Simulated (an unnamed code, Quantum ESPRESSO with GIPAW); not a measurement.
**CH5NO2: from the crystal structure to its NMR spectrum**

The task is to compute the NMR parameters of CH5NO2 site by site.

Main program and level: Quantum ESPRESSO with GIPAW 8.0dev (patched build); DFT, PBEsol, plane-wave PAW (pslibrary 1.0.0 recipes), scalar-relativistic, GIPAW; a patched development version of the program.

## 1. The structure

Symmetry: Pc, No. 7, monoclinic system. Conventional cell: a = 3.906 Å, b = 4.724 Å, c = 9.183 Å, α = 90.00°, β = 92.89°, γ = 90.00°. O has 1 C at 1.27 Å nearest. Nearest to O lie 1 C at 1.27 Å. N has 4 H at 1.05 to 1.06 Å nearest. Nearest to C lie 1 H at 1.12 Å and 2 O at 1.27 Å. H has 1 C at 1.12 Å nearest. Nearest to H lie 1 N at 1.05 Å. Farther neighbours and most contacts between anions are not listed.

The cell is a computed entry of the Materials Project; it need not be the form that is stable at ambient conditions.

This structure had its atoms relaxed beforehand (DFT, PBEsol, plane-wave PAW (pslibrary 1.0.0 recipes), Quantum ESPRESSO with GIPAW), starting from the database entry, since shieldings follow bond lengths closely.

## 2. Self-consistent run

GIPAW is a response on top of the ground state, so the wavefunctions come first. Their errors pass straight into the induced current, hence the tight threshold. No empty states are asked for: the response is solved without them. The mesh has a spacing of 0.45 Å⁻¹ at most. The PAW files were made with ld1.x from the pslibrary 1.0.0 recipes, with GIPAW reconstruction switched on.

scf.in

```
&control
  calculation = 'scf'
  prefix = 'x'
  outdir = './tmp/'
  pseudo_dir = './'
/
&system
  ibrav = 0
  nat = 18
  ntyp = 4
  ecutwfc = 55
  ecutrho = 340
  nbnd = 26
/
&electrons
  conv_thr = 1.0d-10
  mixing_beta = 0.7
  electron_maxstep = 100
/
ATOMIC_SPECIES
  O 15.999 O.pbesol-n-kjpaw_psl.1.0.0-gipaw.UPF
  N 14.007 N.pbesol-n-kjpaw_psl.1.0.0-gipaw.UPF
  C 12.011 C.pbesol-n-kjpaw_psl.1.0.0-gipaw.UPF
  H 1.008 H.pbesol-kjpaw_psl.1.0.0-gipaw.UPF
CELL_PARAMETERS angstrom
  3.90613500 0.00000000 0.00000000
  0.00000000 4.72357100 0.00000000
  -0.46285800 0.00000000 9.17083100
ATOMIC_POSITIONS crystal
  O 0.36341960 0.58471120 0.56315725
  O 0.36341960 0.41528880 0.06315725
  O 0.64041343 0.86209530 0.72961985
  O 0.64041343 0.13790470 0.22961985
  N 0.99848130 0.08564325 0.50001496
  N 0.99848130 0.91435675 1.00001496
  C 0.50101804 0.63124875 0.68869794
  C 0.50101804 0.36875125 0.18869794
  H 0.49891146 0.54473737 0.27008116
  H 0.16644532 0.08825369 0.99946457
  H 0.13765133 0.72791404 0.02748902
  H 0.86265321 0.89014835 0.89809391
  H 0.49891146 0.45526263 0.77008116
  H 0.82830531 0.96387619 0.08188035
  H 0.16644532 0.91174631 0.49946457
  H 0.86265321 0.10985165 0.39809391
  H 0.13765133 0.27208596 0.52748902
  H 0.82830531 0.03612381 0.58188035
K_POINTS automatic
  4 3 2 1 1 1
```

Command:

```console
$ mpirun -np 4 pw.x -nk 4 -in scf.in > scf.out
```

The log of the run:

```text
[...]
as large as its charge; the limit is 4.5
     Functions over the limit replaced by smooth ones with the moment of the charge, as mend_augmentation asks: 2
     This moves results (see INPUT_PW). Waves and levels in the save fit builds from 8.0dev_s219 on
     using ibrav=0 with symmetry is DISCOURAGED, use correct ibrav instead

     bravais-lattice index     =            0
     lattice parameter (alat)  =       7.3815  a.u.
     unit-cell volume          =    1141.8866 (a.u.)^3
     number of atoms/cell      =           18
     number of atomic types    =            4
     number of electrons       =        52.00
     number of Kohn-Sham states=           26
     kinetic-energy cutoff     =      55.0000  Ry
     charge density cutoff     =     340.0000  Ry
     scf convergence threshold =      1.0E-10
     mixing beta               =       0.7000
     number of iterations used =            8  plain     mixing
     Exchange-correlation= SLA-PW-PSX-PSC
                           (   1   4  10   8   0   0   0)
[...]
O                 6.00    15.99900     O ( 1.00)
     N                 5.00    14.00700     N ( 1.00)
     C                 4.00    12.01100     C ( 1.00)
     H                 1.00     1.00800     H ( 1.00)

      2 Sym. Ops. (no inversion) found ( 1 have fractional translation)
[...]
number of k points=     8
[...]
Dense  grid:   120893 G-vectors     FFT dimensions: (  45,  54, 108)

     Smooth grid:    62917 G-vectors     FFT dimensions: (  36,  45,  90)

     Check: negative core charge=   -0.000007

     Initial potential from superposition of free atoms

     starting charge      51.9998, renormalised to      52.0000
     Starting wfcs are   42 randomized atomic wfcs

     Self-consistent Calculation

     iteration #  1     ecut=    55.00 Ry     beta= 0.70
     Davidson diagonalization with overlap
     ethr =  1.00E-02,  avg # of iterations =  2.0

     total energy              =    -267.49741525 Ry
     estimated scf accuracy    <       1.87861289 Ry

     iteration #  2     ecut=    55.00 Ry     beta= 0.70
     Davidson diagonalization with overlap
     ethr =  3.61E-03,  avg # of iterations =  6.0

     total energy              =    -268.24398514 Ry
     estimated scf accuracy    <       0.66204629 Ry

     iteration #  3     ecut=    55.00 Ry     beta= 0.70
     Davidson diagonalization with overlap
     ethr =  1.27E-03,  avg # of iterations =  4.4

     total energy              =    -268.30287233 Ry
     estimated scf accuracy    <       0.17968537 Ry

[...]
total energy              =    -268.40423736 Ry
[...]
iteration # 37     ecut=    55.00 Ry     beta= 0.70
     Davidson diagonalization with overlap
     ethr =  2.33E-11,  avg # of iterations =  1.9

     total energy              =    -268.40423736 Ry
     estimated scf accuracy    <          3.4E-09 Ry

     iteration # 38     ecut=    55.00 Ry     beta= 0.70
     Davidson diagonalization with overlap
     ethr =  6.62E-12,  avg # of iterations =  6.6

     End of self-consistent calculation
     [one-electron energies left out]

!    total energy              =    -268.40423736 Ry
     total all-electron energy =      -982.040421 Ry
     estimated scf accuracy    <          6.3E-11 Ry

     The total energy is the sum of the following terms:
     one-electron contribution =    -147.30791739 Ry
     hartree contribution      =      93.19482556 Ry
     xc contribution           =     -56.80499820 Ry
     ewald contribution        =     -93.74090267 Ry
     one-center paw contrib.   =     -63.74524465 Ry

     convergence has been achieved in  38 iterations
[...]
JOB DONE.
```

The job ended after 54 s (4 MPI ranks of Arm Neoverse V1, shared host; peak memory 0.62 GiB).

It converged in 38 cycles to an estimated accuracy of 6e-11 Ry, on 8 irreducible k-points.

## 3. GIPAW: job nmr

A uniform field breaks periodicity, so gipaw.x applies it as a wave of small q and takes the limit. It solves for the first-order states, builds the induced current and gets the field at each nucleus by Biot–Savart; the PAW spheres add what the smooth waves miss near the nuclei. pawproj makes the reconstruction use the PAW data sets' own projectors.

nmr.in

```
&inputgipaw
  job = 'nmr'
  prefix = 'x'
  tmp_dir = './tmp/'
  restart_mode = 'from_scratch'
  verbosity = 'low'
  q_gipaw = 0.01
  spline_ps = .true.
  conv_threshold = 1.0d-11
  use_nmr_macroscopic_shape = .false.
  pawproj(1) = .true.
  pawproj(2) = .true.
  pawproj(3) = .true.
  pawproj(4) = .true.
/
```

Command:

```console
$ mpirun -np 4 gipaw.x -in nmr.in > nmr.out
```

The log of the run:

```text
[banner, memory and clock lines left out]
[a note of our patched build left out]

     Parallelizing q-star over 1 images

     IMPORTANT: XC functional enforced from input :
     Exchange-correlation= PBESOL
                           (   1   4  10   8   0   0   0)
     Any further DFT definition will be discarded
     Please, verify this is what you really want

     In N.pbesol-n-kjpaw_psl.1.0.0-gipaw.UPF the largest augmentation function (projectors 1 and 4, L = 1) is 9.4 times
     as large as its charge; the limit is 4.5
     Functions over the limit replaced by smooth ones with the moment of the charge, as in the saved run: 2

     Check: negative core charge=   -0.000007
[...]
projs nearly linearly dependent: l=0  n1,n2= 1, 2  s=  0.99970544
[...]
alpha_pv=     40.6737 eV

     spline_ps is .false., expect some extrapolation errors

     q-space interpolation up to    66.00 Rydberg

     GIPAW job: nmr
     NMR macroscopic correction: no
[...]
Computing the magnetic susceptibility     isolve=0    ethr=  0.1000E-10
     Starting from scratch
     k-point #    1 of     8      pool #  1    cpu time:       0.9
[...]
End of magnetic susceptibility calculation

     f-sum rule (1st term):
           -49.4801          0.0000         -0.0003
             0.0000        -49.4345          0.0000
            -0.0005          0.0000        -49.4377

     f-sum rule (2nd term):
            -0.8891          0.0000          0.0002
             0.0000         -0.9380          0.0000
             0.0004          0.0000         -0.9308

     f-sum rule (should be   -50.3668):
           -50.3692          0.0000         -0.0001
             0.0000        -50.3725          0.0000
            -0.0001          0.0000        -50.3685

[... susceptibilities left out ...]
     Contributions to the NMR chemical shifts: -------------------------------

     Macroscopic shape contribution in ppm:                    0.00
             0.0000          0.0000          0.0000
             0.0000          0.0000          0.0000
             0.0000          0.0000          0.0000

     Core contribution in ppm:

     Atom  1  O   pos: (  0.296688  0.707074  1.322182)  core sigma:         270.50
     Atom  2  O   pos: (  0.355936  0.502196  0.148281)  core sigma:         270.50
     Atom  3  O   pos: (  0.553957  1.042506  1.713003)  core sigma:         270.50
     Atom  4  O   pos: (  0.613205  0.166764  0.539102)  core sigma:         270.50
     Atom  5  N   pos: (  0.939232  0.103566  1.173936)  core sigma:         235.22
     Atom  6  N   pos: (  0.879984  1.105704  2.347837)  core sigma:         235.22
     Atom  7  C   pos: (  0.419411  0.763350  1.616926)  core sigma:         199.99
     Atom  8  C   pos: (  0.478658  0.445920  0.443025)  core sigma:         199.99
     Atom  9  H   pos: (  0.466908  0.658734  0.634097)  core sigma:           0.00
     Atom 10  H   pos: (  0.048014  0.106723  2.346545)  core sigma:           0.00
     Atom 11  H   pos: (  0.134394  0.880244  0.064539)  core sigma:           0.00
     Atom 12  H   pos: (  0.756233  1.076429  2.108547)  core sigma:           0.00
     Atom 13  H   pos: (  0.407661  0.550535  1.807998)  core sigma:           0.00
     Atom 14  H   pos: (  0.818603  1.165586  0.192239)  core sigma:           0.00
     Atom 15  H   pos: (  0.107261  1.102547  1.172644)  core sigma:           0.00
     Atom 16  H   pos: (  0.815481  0.132840  0.934646)  core sigma:           0.00
     Atom 17  H   pos: (  0.075146  0.329025  1.238440)  core sigma:           0.00
     Atom 18  H   pos: (  0.759355  0.043683  1.366140)  core sigma:           0.00

     Bare contribution in ppm:

     Atom  1  O   pos: (  0.296688  0.707074  1.322182)  bare sigma:         -20.21
[...]
Atom  2  O   pos: (  0.355936  0.502196  0.148281)  bare sigma:         -20.21
[...]
Atom  3  O   pos: (  0.553957  1.042506  1.713003)  bare sigma:         -19.75
[...]
Atom  4  O   pos: (  0.613205  0.166764  0.539102)  bare sigma:         -19.75
[...]
Atom  5  N   pos: (  0.939232  0.103566  1.173936)  bare sigma:          42.08
[...]
Atom  6  N   pos: (  0.879984  1.105704  2.347837)  bare sigma:          42.08
[...]
Atom  7  C   pos: (  0.419411  0.763350  1.616926)  bare sigma:         -84.35
[...]
Atom  8  C   pos: (  0.478658  0.445920  0.443025)  bare sigma:         -84.35
[...]
Atom  9  H   pos: (  0.466908  0.658734  0.634097)  bare sigma:          14.88
[...]
Atom 10  H   pos: (  0.048014  0.106723  2.346545)  bare sigma:          16.22
[...]
Atom 11  H   pos: (  0.134394  0.880244  0.064539)  bare sigma:          14.55
[...]
Atom 12  H   pos: (  0.756233  1.076429  2.108547)  bare sigma:          14.53
[...]
Atom 13  H   pos: (  0.407661  0.550535  1.807998)  bare sigma:          14.88
[...]
Atom 14  H   pos: (  0.818603  1.165586  0.192239)  bare sigma:          15.67
[...]
Atom 16  H   pos: (  0.815481  0.132840  0.934646)  para_oo sigma:           0.00
[...]
Atom 17  H   pos: (  0.075146  0.329025  1.238440)  para_oo sigma:           0.00
[...]
Atom 18  H   pos: (  0.759355  0.043683  1.366140)  para_oo sigma:           0.00
[...]
Paramagnetic US L_R Q_R contribution in ppm:

     Atom  1  O   pos: (  0.296688  0.707074  1.322182)  para_lq sigma:        -220.33
[...]
Atom  2  O   pos: (  0.355936  0.502196  0.148281)  para_lq sigma:        -220.33
[...]
Atom  3  O   pos: (  0.553957  1.042506  1.713003)  para_lq sigma:        -220.14
[...]
Atom  4  O   pos: (  0.613205  0.166764  0.539102)  para_lq sigma:        -220.14
[...]
Atom  5  N   pos: (  0.939232  0.103566  1.173936)  para_lq sigma:         -46.60
[...]
Atom  6  N   pos: (  0.879984  1.105704  2.347837)  para_lq sigma:         -46.60
[...]
Atom  7  C   pos: (  0.419411  0.763350  1.616926)  para_lq sigma:         -29.18
[...]
Atom  8  C   pos: (  0.478658  0.445920  0.443025)  para_lq sigma:         -29.18
[...]
Atom  9  H   pos: (  0.466908  0.658734  0.634097)  para_lq sigma:           0.00
[...]
Atom 10  H   pos: (  0.048014  0.106723  2.346545)  para_lq sigma:           0.00
[...]
Atom 11  H   pos: (  0.134394  0.880244  0.064539)  para_lq sigma:           0.00
[...]
Atom 12  H   pos: (  0.756233  1.076429  2.108547)  para_lq sigma:           0.00
[...]
Atom 13  H   pos: (  0.407661  0.550535  1.807998)  para_lq sigma:           0.00
[...]
Atom 14  H   pos: (  0.818603  1.165586  0.192239)  para_lq sigma:           0.00
[...]
Atom 15  H   pos: (  0.107261  1.102547  1.172644)  para_lq sigma:           0.00
[...]
Atom 16  H   pos: (  0.815481  0.132840  0.934646)  para_lq sigma:           0.00
[...]
Atom 17  H   pos: (  0.075146  0.329025  1.238440)  para_lq sigma:           0.00
[...]
Atom 18  H   pos: (  0.759355  0.043683  1.366140)  para_lq sigma:           0.00
[...]
Total NMR chemical shifts in ppm: ---------------------------------------
     (adopting the Simpson convention for anisotropy and asymmetry)-----------

     Atom  1  O   pos: (  0.296688  0.707074  1.322182)  Total sigma:         -61.83
            89.3868       -152.8774        -98.1571
          -133.7082       -187.8942          0.8070
           -98.5606        -39.8186        -86.9706

     O       1    anisotropy:    358.17    eta:    0.7264
[...]
Atom  2  O   pos: (  0.355936  0.502196  0.148281)  Total sigma:         -61.83
[... its tensor is left out ...]
     Atom  3  O   pos: (  0.553957  1.042506  1.713003)  Total sigma:         -60.27
            93.7555        -90.1711       -146.9972
           -88.3660        -69.3716        -24.4737
          -124.2521         15.8797       -205.1848

     O       3    anisotropy:    351.28    eta:    0.7471
[...]
Atom  4  O   pos: (  0.613205  0.166764  0.539102)  Total sigma:         -60.27
[... its tensor is left out ...]
     Atom  5  N   pos: (  0.939232  0.103566  1.173936)  Total sigma:         202.28
           200.9679         -0.3173          0.3479
            -0.8833        203.3098         -5.0457
            -1.9233         -2.6035        202.5493

     N       5    anisotropy:      6.75    eta:    0.6060
[...]
Atom  6  N   pos: (  0.879984  1.105704  2.347837)  Total sigma:         202.28
[... its tensor is left out ...]
     Atom  7  C   pos: (  0.419411  0.763350  1.616926)  Total sigma:          -8.12
            52.6933        -23.9885        -17.0599
           -26.0708        -42.9537         45.2020
           -19.9236         44.9016        -34.1112

     C       7    anisotropy:    114.35    eta:    0.9932
[...]
Atom  8  C   pos: (  0.478658  0.445920  0.443025)  Total sigma:          -8.12
[... its tensor is left out ...]
     Atom  9  H   pos: (  0.466908  0.658734  0.634097)  Total sigma:          15.97
            11.8719         -1.0401          1.0171
            -0.9806         17.9328          1.5580
             1.0943          1.2902         18.1116

     H       9    anisotropy:     -6.77    eta:    0.5405
[...]
Atom 10  H   pos: (  0.048014  0.106723  2.346545)  Total sigma:          17.19
            17.2915         12.0948          2.5710
            10.6150         24.3248          3.2642
             1.4462          3.1220          9.9488

     H      10    anisotropy:     24.17    eta:    0.0429
[...]
Atom 11  H   pos: (  0.134394  0.880244  0.064539)  Total sigma:          15.50
            13.2973        -10.3222          3.5721
           -10.4624         25.2221         -5.0091
             3.2377         -4.5662          7.9823

     H      11    anisotropy:     25.69    eta:    0.0739
[...]
Atom 12  H   pos: (  0.756233  1.076429  2.108547)  Total sigma:          15.48
            11.9820          2.1205         10.7316
             1.4900          6.8084          2.8692
            10.6887          3.2800         27.6419

     H      12    anisotropy:     27.11    eta:    0.0266
[...]
Atom 13  H   pos: (  0.407661  0.550535  1.807998)  Total sigma:          15.97
[... its tensor is left out ...]
     Atom 14  H   pos: (  0.818603  1.165586  0.192239)  Total sigma:          16.63
            18.1158         -5.1492        -11.1686
            -4.1459         11.3667          6.0988
           -10.1483          6.4534         20.4167

     H      14    anisotropy:     24.26    eta:    0.0854
[...]
Atom 15  H   pos: (  0.107261  1.102547  1.172644)  Total sigma:          17.19
[... its tensor is left out ...]
     Atom 16  H   pos: (  0.815481  0.132840  0.934646)  Total sigma:          15.48
[... its tensor is left out ...]
     Atom 17  H   pos: (  0.075146  0.329025  1.238440)  Total sigma:          15.50
[... its tensor is left out ...]
     Atom 18  H   pos: (  0.759355  0.043683  1.366140)  Total sigma:          16.63
[... its tensor is left out ...]
```

Wall time 4.8 min (4 MPI ranks); peak memory 0.54 GiB; 19 min of CPU time.

The f-sum rule is met to 0.0057 of 50.4 (0.01 %). Converged shieldings require that this miss be small, but a small miss does not prove them. This build smooths some augmentation functions of the files as it reads them, which, it says, moves results; by how much was not measured here.

From the symmetric part of each tensor, with principal values σ11 ≤ σ22 ≤ σ33: σ_iso is their mean, the span is σ33 − σ11 and the skew 3(σ_iso − σ22)/span. (gipaw.x prints an anisotropy in another convention.)

```tsv
site	atom no.	atoms in cell	σ_iso (ppm)	span (ppm)	skew
O(1)	1	2	-61.8	444.9	0.22
O(2)	3	2	-60.3	438.8	0.20
N	5	2	202.3	8.1	0.33
C	7	2	-8.1	152.2	0.01
H(1)	9	2	15.97	7.99	-0.39
H(2)	10	2	17.19	24.52	0.94
H(3)	11	2	15.50	26.33	0.90
H(4)	12	2	15.48	27.35	0.96
H(5)	14	2	16.63	24.95	0.89
```

The macroscopic shape term is switched off. For a spherical sample the valence susceptibility of this run would add about 5 ppm to every site, a rough estimate, since the susceptibility converges slowly and lacks part of the PAW terms. Differences within the crystal don't depend on it, but shieldings of different compounds can't be compared to better than a few ppm without it.

In this run the largest span is that of O(1) (site symmetry 1), with principal values -267.9, -94.5 and 177.0 ppm.

(Part 1 of 2 ends here.)

[Banner, clock, file and message-heading lines were taken out of the pw.x and gipaw.x logs.]

[Logs are printed without paths, hosts, clocks, repeated set-up lines and the standing remarks that a program may print on its own settings, such as how far it seeks lower states.]

[Hosts, paths, dates, database ids (printed as entryN), source tags and the programs' standing remarks are cut or masked in the printed files.]

[Where no reference line passes its bar on scatter, no shift is given, so a measured shift of this compound may stand uncompared.]
